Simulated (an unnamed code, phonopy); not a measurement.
## LiH: highest at Gamma without the LO-TO term against volume, fitted and tested on a withheld row

The database entry behind the starting cell differs from later determinations by our own check (the deuteride, about 0.2 % short), so it need not match the best structure at ambient conditions.

System: LiH, 1 Li and 1 H in the cell, space group Fm-3m. From the study “LiH (Fm-3m): a volume series of phonon spectra”.

Method: DFT LDA, scalar-relativistic, plane waves, PAW (unnamed code). Settings shared by all rows: cutoff 420 eV.

Computed values, one withheld:

```
volume (Å³/atom)  highest at Gamma without the LO-TO term (cm⁻¹)
          7.2419                                          677.93
          7.3539                                          662.90
          7.4659                                          648.18
          7.5779                                          633.65
          7.6899                                               ?
          7.8392                                          600.57
```

**Question.** What highest at Gamma without the LO-TO term should the row at volume = 7.6899 Å³/atom hold? Fit a suitable law to the other rows.

**Law.** A mode with a constant Grüneisen parameter γ obeys ln ω = const − γ ln V, a straight line in u = ln(V/7.5779). In symbols, ln ω = c0 + c1 u, with highest at Gamma without the LO-TO term in cm⁻¹.

**Fit.** Least squares on 5 rows: the means are -0.0112694 for u and 6.46784 for ln ω; the sums about the means are Sxx = 0.00369319 and Sxy = -0.00564894. So c1 = Sxy/Sxx = -1.5296 and c0 = 6.46784 − c1 × (-0.0112694) = 6.4506.

```csv
volume (Å³/atom),u,ln ω,computed,fit,computed − fit
7.2419,-0.045353,6.5190,677.93,678.559,-0.629
7.3539,-0.030005,6.4966,662.90,662.815,0.085
7.4659,-0.01489,6.4742,648.18,647.666,0.514
7.5779,0,6.4515,633.65,633.082,0.568
7.8392,0.033901,6.3979,600.57,601.090,-0.520
```

The slope gives γ = −c1 = 1.53: the frequency falls as the cell expands.

**Prediction.** At volume = 7.6899 Å³/atom, u = 0.014672, the fit gives ln ω = 6.4282, so the law predicts 619.032 cm⁻¹. The computed value is 619.36 cm⁻¹, 0.328 above the prediction (0.1 % of it). The row lies between fitted rows, so this is an interpolation.

Measured cost of this study's runs, whether or not they are used above (unnamed code, LDA, LiH, 2 atoms, cutoff 420 eV), all on 4 threads of Intel Xeon Platinum 8375C at 2.90GHz (Ice Lake), shared host:

| run | k-mesh | q-mesh | runs | wall time |
| --- | --- | --- | --- | --- |
| SCF | 8×8×8 | – | 1 | 1.4 s |
| cell relaxation | 10×10×10 | – | 2 | 0.46 to 0.84 s each |
| cell relaxation | 12×12×12 | – | 1 | 0.75 s |
| DFPT phonons | 12×12×12 | 4×4×4 | 6 | 18 to 19 s each |
| SCF | 12×12×12 | – | 5 | 0.22 to 1.5 s each |

[Logs are printed without paths, hosts, clocks, repeated set-up lines and the standing remarks that a program may print on its own settings, such as how far it seeks lower states.]

[Hosts, paths, dates, database ids (printed as entryN), source tags and the programs' standing remarks are cut or masked in the printed files.]

[A step with changed settings may run another functional than the one named; its input shows which.]
